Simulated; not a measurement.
# Si_i (8-fold void) in SiO2 (P3_121), charge +1, part 2 of 2

Aim: the structure, spin and electronic states of Si_i (8-fold void) in SiO2 (P3_121) with charge +1. The model is a cell of 72 host atoms with 1 Si put in.

Plane-wave PAW DFT, r2SCAN, HSE06 and PBE0 form with 0.4 exact exchange; relaxation and single points of a defect supercell at fixed charge in a uniform background.

So far. Step 4 (Single point on the relaxed structure): Under HSE06 at the zone centre alone, the highest filled state is spin up, spread over 4 of 73 atoms, and the lowest empty one, 2.35 eV above it, is spin down, spread over 4 of 73 atoms.

## 4. Single point on the relaxed structure (continued)

Valence density in the ab plane at fractional z = 0.083, through the centre, with atoms of O and Si within 0.45 Å of it. It is the smooth field of the valence electrons, not physical close to the nuclei.

Ten steps, logarithmic in the rise over the least value, from '_' (0.0 e/Å³) to '@' (7.4 e/Å³), each cell a mean:
```
______....::--==**####==::____....::::--==++**++--..____
______....::==##@@@@##==::______....::==##%%%%**--..____
______....--++%%@@@@**--..______....--**@@@@%%++::..____
________..--++####**--..________..::==##%%%%**--..______
________..--==++==--::..__________::==++**++==::....____
________..::------::..____________..::--==--::::..______
________..--====--::..____________..::--====--::..______
______..--**##**==::..____________..--++****==::..______
____..--**%%@@##==::..__________..--**%%@@##==::..______
____::++%%@@%%**--::....________::++%%@@@@**==::..______
__..--++##%%**==------::::..__..--**%%%%##==--::::....__
__..::==++++==--==++**++--..__..--==++++==--======--::__
____..::::----++##%%%%**--..__....::------++**####==::__
____......::==##@@@@%%++::______......--++##@@@@##==..__
____....::--++##%%%%++--..________....--**%%@@%%++--..__
....::::::--==++**++--..__________....--++####++--..__..
::::::::::::--------::..____________..--======--........
::--------::--------::..____________..::------::....::::
::--==------==++**++--..__________..::======--::::::----
::--==----==##%%%%**--..________..::++**##**==::::----::
------::--##@@@@%%++::..________::++%%@@%%**--::--====--
----::::==##@@%%**--..________..==##@@@@##++--::--====--
::....::==****++==::::....____::==**%%##++--::::------::
______..----------====--::____..--==++==--------::::....
```
Columns run along a (9.8 Å), rows up along b (9.8 Å). Atoms in or near the plane, at fractional coordinates: O at (0.32, 0.43), O at (0.25, 0.13), O at (0.31, 0.91), O at (0.19, 0.61), O at (0.81, 0.41), O at (0.68, 0.11), O at (0.75, 0.88), O at (0.69, 0.60), Si at (0.00, 0.18).

## 5. Single point

The energy is taken again at one point at (¼, ¼, ¼), on the same structure.

The sampling is now one point at (¼, ¼, ¼).

qp1_M1.hybq/input.yaml

```yaml
crystal:
  checkpoint: "../qp1_M1.hrelax.run"
  host: checkpoint
total_charge: 1
basis:
  ecutwfc: 420
  xc_grid: 2
hamiltonian:
  xc: hse06
  pseudopotentials: { kind: paw, paw: { folder: soft_1 } }
kpoints:
  mp_grid: { grid: [1, 1, 1], shift: [0.25, 0.25, 0.25] }
magnetization:
  spin_polarized: true
  initial_magnetization: 1
  spin_locking: { lock_magnetization: hard }
scf:
  occupations: { method: fermi_dirac, width: 0.01 }
  max_iter: 60
output:
  forces: true
  charged_corrections:
    epsilon: [2.49, 2.49, 2.52]
    static_epsilon: [4.64, 4.64, 4.86]
    defect_position: [1.0, 0.173476, 0.083333]
  eigenvalues: true
checkpoint:
  read: "../qp1_M1.hrelax.run"
  write: "../qp1_M1.hybq.run"
  compress: false
  write_wavefunctions: false
  write_every: 100000
```

Launch:

```
> dft run input.yaml --threads 8 --pin off --max-ram 18841MiB --backend cpu --events-out ev --progress --plain --runs-dir out
```

Run time: 4.3 min. Hardware: 8 threads of Arm Neoverse V2, shared host; peak memory 4.1 GiB.

Under HSE06 at one point at (¼, ¼, ¼) the largest force component on this structure is 0.03 eV/Å. Filled and empty levels lie 2.32 eV apart.

The largest moments in the atoms' spheres: Si73 0.15, O13 0.05, O44 0.04, O5 0.04, O43 0.04, O7 0.02 μB.

## 6. Single point, PBE0 form with 0.4 exact exchange

PBE0 form with 0.4 exact exchange on the same structure is run to see how far the result rests on the functional; the sampling changes too, to the zone centre alone, so differences hold both changes.

The sampling is now the zone centre alone.

qp1_M1.hyb2/input.yaml, as its differences from qp1_M1.hybq/input.yaml of step 5:

```diff
@@ -8,6 +8,6 @@
 hamiltonian:
-  xc: hse06
+  xc: { preset: pbe0, exx: 0.4 }
   pseudopotentials: { kind: paw, paw: { folder: soft_1 } }
 kpoints:
-  mp_grid: { grid: [1, 1, 1], shift: [0.25, 0.25, 0.25] }
+  mp_grid: { grid: [1, 1, 1] }
 magnetization:
@@ -28,3 +28,3 @@
   read: "../qp1_M1.hrelax.run"
-  write: "../qp1_M1.hybq.run"
+  write: "../qp1_M1.hyb2.run"
   compress: false
```

Wall time 1.7 min (8 threads); peak memory 2.5 GiB.

Under PBE0 form with 0.4 exact exchange at the zone centre alone the largest force component on this structure is 0.24 eV/Å, so it isn't at rest in these settings. Filled and empty levels lie 4.39 eV apart, against 2.35 eV under HSE06 at the same k-points.

The largest moments in the atoms' spheres: Si73 0.15, O13 0.05, O44 0.04, O5 0.04, O43 0.04, O7 0.02 μB.

## 7. What came out

```
charge                                                                 : +1
total moment                                                           : 1.00 μB, locked in the input
energy gained in the first finished relaxation of this state as set up : 4.95 eV, from the start as set up
largest displacement from the places given at the start (HSE06)        : 0.49 Å, counted against the far atoms
neighbours of Si73 (HSE06)                                             : O 1.92, O 1.92, Si 2.67, Si 2.67, O 2.69, O 2.70, O 2.70, O 2.71 Å
highest filled state at the first k-point                              : spin up, spread over 4 of 73 atoms
lowest empty state at the first k-point                                : 2.35 eV above it, spin down, spread over 4 of 73 atoms
largest moment in an atom's sphere                                     : 0.15 μB on Si73, 0.1 Å from the centre
largest contact hyperfine coupling                                     : -37 MHz (17O, O7)
largest moment in an atom's sphere                                     : 0.15 μB on Si73, 0.1 Å from the centre
largest moment in an atom's sphere                                     : 0.15 μB on Si73, 0.1 Å from the centre
```

**Reading.** At charge +1 the cell relaxes by 4.95 eV from its start (a figure that depends in part on that start) in its first finished relaxation; after the last one (HSE06) atoms stand up to 0.49 Å from the places given at the start; at the first k-point the highest filled state is spread over 4 of 73 atoms and the lowest empty one lies 2.35 eV above it. The energy fell by 4.946 eV from the randomly displaced start; against the sites as typed, O7 ends farthest off, by 0.47 Å, once the mean shift is taken out. Atoms in the farther half of the cell moved by 0.11 Å (median): the host may distort by itself, the coarse k-points may move its atoms, or the cell is too small for the defect's strain, so these moves and energies may not be those of an isolated defect. Under HSE06, from the first step to the last the energy fell by 0.028 eV, and the largest move was 0.05 Å (O7). Keep in mind: sampling at the zone centre alone can move energies of charged and open-shell states by tenths of an eV or more in cells of this size; the structures are those of HSE06; force components of up to 0.24 eV/Å remain in a run at the final settings.

[Logs are printed without paths, hosts, clocks, repeated set-up lines and the standing remarks that a program may print on its own settings, such as how far it seeks lower states.]

[Hosts, paths, dates, database ids (printed as entryN), source tags and the programs' standing remarks are cut or masked in the printed files.]

[A defect's name tells the site on which it was built; relaxed atoms can leave that site.]

[For some hosts the program warned that the k-mesh of the response run may be too coarse for force constants and the static dielectric constant; such warnings are not shown here.]
